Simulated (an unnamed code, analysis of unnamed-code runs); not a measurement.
# V_O (site 2) (+1) in a 128-atom cell of Li3VO4 (Pmn2_1), part 2 of 2

One charge state (+1) of a vacancy in Li3VO4 (Pmn2_1), run in a cell of 128 host atoms with 1 O taken out.

unnamed code; plane-wave PAW DFT, LDA; relaxation and single points of a defect supercell at fixed charge in a uniform background.

So far: The structure; Relaxing the atoms, LDA.

### 3. Levels and charges at this geometry

Level of this step: plane-wave PAW DFT, LDA; single point of a charged defect supercell on the structure relaxed with LDA (unnamed code).

This run also reports how far each state near the gap is spread, and the spin density at the nuclei.

The input, qp1_M1.point/input.yaml:

```yaml
crystal:
  checkpoint: "../qp1_M1.relax_smeared.run"
  host: checkpoint
total_charge: 1
basis:
  ecutwfc: 420
  xc_grid: 2
hamiltonian:
  xc: lda
kpoints:
  mp_grid: { grid: [1, 1, 1] }
magnetization:
  spin_polarized: true
  initial_magnetization: 1
  spin_locking: { lock_magnetization: hard }
scf:
  occupations: { method: fermi_dirac, width: 0.01 }
  max_iter: 60
output:
  forces: true
  eigenvalues: true
  charged_corrections:
    epsilon: [3.25, 3.13, 3.33]
    static_epsilon: [6.65, 6.29, 7.7]
    defect_position: [0.25, 0.567644, 0.305013]
  eigenstates: { localisation: true }
  populations: true
  efg: {}
  band_densities: [{ bands: [v1, v1] }, { bands: [c1, c1] }]
  write_density: true
  write_potential: true
  volumetric_format: npy
checkpoint:
  write: "../qp1_M1.point.run"
  compress: false
  write_wavefunctions: false
  write_every: 100000
```

Command:

```bash
dft run input.yaml --threads 4 --pin off --max-ram 15073MiB --backend cpu --events-out ev --progress --plain --runs-dir out
```

Numbers of over 12 decimals in the logs are rounded to 6 here.

What it wrote:

```text
[...]
crystal.checkpoint: the structure is that of <dir>, a `relax` run, at its step 7: its result, under lda at a charge of 1 e; 127 atoms read, 1 with a starting moment; this run starts in the magnetic order that was found there; [...]
[...]
Crystal: 127 atoms, lattice volume = 1270.007 Å³
Basis set: ecut = 420 eV, 24799 PW (Γ), exchange–correlation on 180×144×144 points (8 copies of the dense FFT grid, shifted against one another)
Bands: 492, of which v1, the nominal top of the filled ones, is band 365 counted from 1 (364 counted from 0)
Symmetry: 1 space group operations
[...]
k-points: 1
[...]
Starting moments: Σ|m| = 1 μB on 1 of 127 sites
[...]
SCF iter   1: F=—  HF=-90604.391704 eV  |F-HF|=—  |Δ(HF+E_count)|=         —  Δρ=4.83e-2 (↑4.80e-2 ↓4.83e-2)  dr2=1.52e2  dr2_m=1.31e-1  M=1.000 μB ∫|m|=1.207 μB  β_m=0.30  ethr=3.10e-3  ⟨swp⟩=5.0  Hψ=3196  notcnv=0  defer=64
[...]
SCF iter  17: F=-90579.479528 eV  HF=-90579.479528 eV  |F-HF|=5.95e-8  |Δ(HF+E_count)|=   7.06e-9  Δρ=1.18e-6 (↑1.18e-6 ↓1.14e-6)  dr2=7.75e-8  dr2_m=6.10e-11  M=1.000 μB ∫|m|=1.178 μB  ethr=1.37e-11  ⟨swp⟩=13.5  Hψ=6538  notcnv=0
SCF 1 converged in 17 iterations: F = -90579.479528 eV  dr2 = 7.75e-8
[...]
SCF converged after 17 iterations
[...]
Magnetization: 1.0000 μB (365.0000 up, 364.0000 down)
Absolute magnetization: 1.1788 μB (∫|ρ↑−ρ↓|, with the PAW one-centre terms)
[...]
Per-site moments (μB) at R_I (Å): [(-0.000100015, 0.783913), (-8.250041409177327e-5, 0.774485), (-8.28737807385844e-5, 0.774554), [... 124 left out ...]
Free energy (F): -90579.479528 eV
[...]
Internal energy: -90579.479528 eV  (E = F + TS)
E sigma→0 (E₀):  -90579.479528 eV
Fermi energy:    5.560354 (↑ 5.798968, ↓ 4.678916) eV
[...]
--- Forces (eV/Å), atoms counted from 1 ---
  atom   1  Li     0.00184556     0.00250342    -0.00048560
  atom   2  Li    -0.00109022     0.00044320    -0.00095406
  [... 5 atoms left out ...]
  atom   8  V      0.00077835     0.00348204    -0.00347964
  [... 3 atoms left out ...]
  atom  12  O     -0.00105187    -0.00093061     0.00344758
  atom  13  O      0.00087907    -0.00160209     0.00235175
  [... 2 atoms left out ...]
  atom  16  O      0.00089543     0.00040053    -0.00367024
  [... 15 atoms left out ...]
  atom  32  O      0.00092666     0.00087634     0.00480160
  [... 1 atom left out ...]
  atom  34  Li    -0.00075066     0.00122576     0.00320695
  atom  35  Li     0.00286813     0.00176217     0.00214432
  [... 1 atom left out ...]
  atom  37  Li     0.00064029    -0.00391660     0.00027180
  [... 4 atoms left out ...]
  atom  42  O      0.00149183     0.00139642    -0.00262841
  [... 9 atoms left out ...]
  atom  52  Li    -0.00001721    -0.00005253    -0.00385780
  [... 75 atoms left out ...]
  max |Σ_I F_I| component: 5.17e-5 eV/Å
--- PAW observables at the nuclei: V_zz in 10²¹ V/m², potentials from the cell's mean, atoms counted from 1 ---
  [... 14 lines on atoms farther from the defect left out ...]
  atom   8  V  V_zz =   +12.434203   η = 0.1979   by run symmetry: allowed
            electrostatic potential = -2685.228303 V   contact ρ = 65607.308934 e/Å³   contact ρ_s (e/Å³): all electrons +6.275305, valence +7.222084
  [... 6 lines on atoms farther from the defect left out ...]
  atom  12  O  V_zz =    +3.774288   η = 0.3360   by run symmetry: allowed
[...]
atom  13  O  V_zz =    +3.774861   η = 0.3369   by run symmetry: allowed
[...]
atom  16  O  V_zz =    +3.908451   η = 0.4792   by run symmetry: allowed
[...]
atom  32  O  V_zz =    +1.906942   η = 0.5979   by run symmetry: allowed
[...]
atom  34  Li V_zz =    +0.372424   η = 0.1667   by run symmetry: allowed
[...]
atom  35  Li V_zz =    +0.371997   η = 0.1668   by run symmetry: allowed
[...]
atom  37  Li V_zz =    -0.108531   η = 0.7255   by run symmetry: allowed
[...]
atom  42  O  V_zz =    +1.478053   η = 0.3072   by run symmetry: allowed
[...]
atom  52  Li V_zz =    +0.271522   η = 0.6456   by run symmetry: allowed
[...]
F Makov-Payne    = n/a  (the rows are of the electrons' constant alone; dft place-levels tells what screens the charge)
[...]
--- Band table (eV) ---
[...]
--- Löwdin populations: 127 sites ---
  site symbol       q [e]    m [muB]
     0     Li      2.2648     0.0002
     1     Li      2.2647     0.0003
  [... 5 atoms left out ...]
     7      V     11.8645     0.9078
  [... 3 atoms left out ...]
    11      O      6.7550    -0.0169
    12      O      6.7550    -0.0169
  [... 2 atoms left out ...]
    15      O      6.7507    -0.0233
  [... 15 atoms left out ...]
    31      O      6.7983     0.0052
  [... 1 atom left out ...]
    33     Li      2.2575     0.0213
    34     Li      2.2575     0.0214
  [... 1 atom left out ...]
    36     Li      2.2701     0.0055
  [... 4 atoms left out ...]
    41      O      6.8230     0.0050
  [... 9 atoms left out ...]
    51     Li      2.2556     0.0127
  [... 75 atoms left out ...]
  spilling = 0.006273 (of n_electrons = 729.000000)
--- Band densities, each state counted as filled ---
  window                                       electrons  max residual (eV)  cut levels
  bands: [v1, v1]                    1.000000 + 1.000000             1.1e-4           0
  bands: [c1, c1]                    1.000000 + 1.000000             1.7e-4           0
```

The job ended after 1.8 min (4 threads of Arm Neoverse V1, shared host; peak memory 3.3 GiB; 7.1 min of CPU time).

In the SCF lines HF is the Harris–Foulkes energy and dr2 the Hartree energy of the density residual, in eV; the loop may stop once dr2 is under the threshold and the program's other checks hold. Hψ counts applications of the Hamiltonian.

States next to the filling edge at the first k-point, on the run's own zero (eigenstates.tsv). The participation number counts the atoms that a state is spread over, of 127; bands count from 0.

```tsv
spin	band	energy (eV)	occupation	participation	largest share on	share
down	358	3.151	1.00	27.6	O88	0.07
down	359	3.189	1.00	30.5	O27	0.06
down	360	3.226	1.00	43.8	O90	0.05
down	361	3.239	1.00	36.1	O93	0.08
down	362	3.260	1.00	31.6	O107	0.05
down	363	3.270	1.00	41.3	O93	0.05
down	364	6.084	0.00	2.3	V8	0.66
down	365	6.946	0.00	2.0	V8	0.70
down	366	7.007	0.00	2.1	V8	0.68
down	367	7.262	0.00	2.7	V24	0.59
down	368	7.274	0.00	2.9	V24	0.58
up	359	3.189	1.00	30.4	O27	0.06
up	360	3.226	1.00	43.7	O90	0.05
up	361	3.239	1.00	36.0	O93	0.08
up	362	3.259	1.00	31.6	O107	0.05
up	363	3.270	1.00	41.0	O123	0.05
up	364	5.037	1.00	2.1	V8	0.68
up	365	6.561	0.00	2.0	V8	0.69
up	366	6.626	0.00	2.0	V8	0.68
up	367	7.255	0.00	2.6	V24	0.61
up	368	7.271	0.00	2.9	V24	0.58
up	369	7.302	0.00	12.0	V54	0.15
```

Under LDA at the zone centre alone, the highest filled state is spin up, spread over 2 of 127 atoms, and the lowest empty one, 1.05 eV above it, is spin down, spread over 2 of 127 atoms.

Valence electrons by atom (Löwdin), nearest atoms first, with the excess over far atoms of the same element, which can also hold differences between inequivalent host sites (the log counts sites from 0):

```tsv
atom	distance from the centre (Å)	electrons	excess
V8	1.87	11.865	0.168
Li34	2.26	2.258	-0.006
Li35	2.26	2.258	-0.006
Li52	2.49	2.256	-0.008
O16	2.74	6.751	-0.049
O12	2.83	6.755	-0.045
O13	2.83	6.755	-0.045
Li37	3.00	2.270	0.006
```

The largest moments in the atoms' spheres: V8 0.43, O16 -0.03, O13 -0.02, O12 -0.02, O32 0.00, O42 0.00 μB.

Contact couplings A = (2/3) μ0 ge μB gN μN ρs / (2S h), for each element's most abundant magnetic isotope:

```tsv
atom	isotope	distance from the centre (Å)	contact spin density (e/Å³)	A (MHz)
V8	51V	1.87	6.28	1094.7
O32	17O	3.05	0.0937	-8.4
V24	51V	4.57	0.0347	6.1
O41	17O	3.10	0.0396	-3.6
O43	17O	3.10	0.0395	-3.6
O42	17O	3.09	0.0381	-3.4
O105	17O	3.10	0.0380	-3.4
Li35	7Li	2.26	0.00747	1.9
Li34	7Li	2.26	0.00741	1.9
O14	17O	5.31	0.0158	-1.4
```

Spin density in the ac plane at fractional y = 0.568, through the centre, with atoms of Li and V and O within 0.45 Å of it.

Ten even steps from '0' (-0.04 × 1e-2 e/Å³) to '9' (3.94 × 1e-2 e/Å³), each cell a mean:
```
00000000000000000000000000000000000
00000000000000000000000000000000000
00000000000000000000000000000000000
00000000000000000000000000000000000
00000000000000000000000000000000000
00000000000000000000000000000000000
00000000000000000000000000000000000
00000000000000000000000000000000000
00000000000000000000000000000000000
00000000000000000000000000000000000
00000000000000000000000000000000000
00000000000000000000000000000000000
00000000000000000000000000000000000
00000011111100000000000000000000000
00000112332210000000000000000000000
22000135665320001200000000000000000
21001247997421001200000000000000000
00001247997521000000000000000000000
00000235775320000000000000000000000
00000123443210000000000000000000000
00000011221100000000000000000000000
00000000110000000000000000000000000
00000000000000000000000000000000000
00000000000000000000000000000000000
```
Columns run along a (12.4 Å), rows up along c (9.6 Å). Atoms in or near the plane, at fractional coordinates: Li at (0.25, 0.99), V at (0.00, 0.00), O at (0.00, 0.32), Li at (0.25, 0.56), V at (0.00, 0.50), O at (0.00, 0.82), O at (0.25, 0.79), Li at (0.75, 0.01), V at (0.50, 0.00), O at (0.50, 0.32), O at (0.75, 0.31), Li at (0.75, 0.51), V at (0.50, 0.50), O at (0.50, 0.82) and more.

Valence density in the ac plane at fractional y = 0.568, through the centre, with atoms of Li and V and O within 0.45 Å of it. It is the smooth field of the valence electrons, not physical close to the nuclei.

Ten steps, logarithmic in the rise over the least value, from '0' (0 e/Å³) to '9' (12 e/Å³), each cell a mean:
```
97421102663011147986211014641011268
64210001221000124653100001211000135
64310012332100124654200123432100245
86410024664210136875210146764201257
86310136886310136875210257875201257
54210135776310124553100146764200135
21100023553200011221000123432100012
00000011221100000000000001110000000
11111100111011111111111000000011111
32222112663112222332222100000122223
86322213773122236875332113531123347
98522111341112248996322116862122369
97411000000001147986211014641011268
65210000000000124653100011211000135
65310000000000124654200123442100135
86410000000000136875210146764200257
86410000000000136875210257875200257
54210000000000124553100146764200135
22100000000000011221000123432100012
00000000000000000000000001110000000
11111000000001111111111000000011111
32222110000112222332222100000122223
76332211231122336775332113531123347
98522113773112248997322116862122369
```
Columns run along a (12.4 Å), rows up along c (9.6 Å). Atoms in or near the plane, at fractional coordinates: Li at (0.25, 0.99), V at (0.00, 0.00), O at (0.00, 0.32), Li at (0.25, 0.56), V at (0.00, 0.50), O at (0.00, 0.82), O at (0.25, 0.79), Li at (0.75, 0.01), V at (0.50, 0.00), O at (0.50, 0.32), O at (0.75, 0.31), Li at (0.75, 0.51), V at (0.50, 0.50), O at (0.50, 0.82) and more.

Electrostatic potential energy in the ac plane at fractional y = 0.568, through the centre, with atoms of Li and V and O within 0.45 Å of it. With pseudopotentials it is smooth inside the atoms' cores, unlike the true potential.

Ten even steps from '0' (-32 eV) to '9' (10 eV), each cell a mean:
```
11489996336899841112699985358999721
24799998778999974225899998889999852
36999999999999997348999998789999984
02899997337999982005999982028999950
02899993002999983005999960006999960
57999994004999998569999983138999996
99999998668999999999999999899999999
99999999999999999999999999999999999
89999998778999999899999999999999999
56899997336999986557999999899999976
12589996225899862113799986468999741
21389998557999841211699973137999621
11489999889999841112699985358999721
24799999999999974235899998889999863
36899999999999996348999998789999984
02899999999999982005999982028999960
02899999999999982006999970006999960
57999999999999997569999983138999996
99999999999999999999999999899999999
99999999999999999999999999999999999
89999999999999999899999999999999999
56899999999999987567999999899999986
12589998668999862113799986468999741
21389996225899841211699973137999611
```
Columns run along a (12.4 Å; values clipped at the 3rd and 97th percentile), rows up along c (9.6 Å). Atoms in or near the plane, at fractional coordinates: Li at (0.25, 0.99), V at (0.00, 0.00), O at (0.00, 0.32), Li at (0.25, 0.56), V at (0.00, 0.50), O at (0.00, 0.82), O at (0.25, 0.79), Li at (0.75, 0.01), V at (0.50, 0.00), O at (0.50, 0.32), O at (0.75, 0.31), Li at (0.75, 0.51), V at (0.50, 0.50), O at (0.50, 0.82) and more.

From the caveats of place-levels on the LDA run of this state at the zone centre alone, each cut to its opening words:

- charge +1 (1 μB): its only k-point is the zone centre, where a defect's energies can be off by tenths of an eV or more
- charge +1 (1 μB): it set out from the moments of a save, which an earlier run chose
- charge +1 (1 μB): flagged: stability check not made

### 4. Outcome

```json
{
  "charge": "+1",
  "total moment": "1.00 μB, locked in the input",
  "energy gained in the first finished relaxation of this state as set up": "7.43 eV, from the randomly displaced start",
  "largest displacement from the ideal sites": "0.55 Å",
  "atoms nearest to the centre": "V 1.87, Li 2.26, Li 2.26, Li 2.49, O 2.74, O 2.83, O 2.83 Å",
  "highest filled state at the first k-point": "spin up, spread over 2 of 127 atoms",
  "lowest empty state at the first k-point": "1.05 eV above it, spin down, spread over 2 of 127 atoms",
  "largest contact hyperfine coupling": "1095 MHz (51V, V8)"
}
```

At charge +1 the cell relaxes by 7.43 eV from its start (a figure that depends in part on that start) in its first finished relaxation; after the last one (LDA) atoms stand up to 0.55 Å from the ideal sites; at the first k-point the highest filled state is spread over 2 of 127 atoms and the lowest empty one lies 1.05 eV above it. place-levels (LDA) holds charge +1 at 1 μB. The energy fell by 7.430 eV from the randomly displaced start; against the sites as typed, Li52 ends farthest off, by 0.55 Å, once the mean shift is taken out. Against a neutral run at the same places, place-levels reads the difference in charge as narrow (1.20 Å where it is widest against the cell, wide from 1.67 Å); the carrier so read can be that of either run. Limits: sampling at the zone centre alone can move energies of charged and open-shell states by tenths of an eV or more in cells of this size; LDA makes the gap too small and tends to spread out bound carriers.

[Logs are printed without paths, hosts, clocks, repeated set-up lines and the standing remarks that a program may print on its own settings, such as how far it seeks lower states.]

[Hosts, paths, dates, database ids (printed as entryN), source tags and the programs' standing remarks are cut or masked in the printed files.]

[A defect's name tells the site on which it was built; relaxed atoms can leave that site.]

[For some hosts the program warned that the k-mesh of the response run may be too coarse for force constants and the static dielectric constant; such warnings are not shown here.]
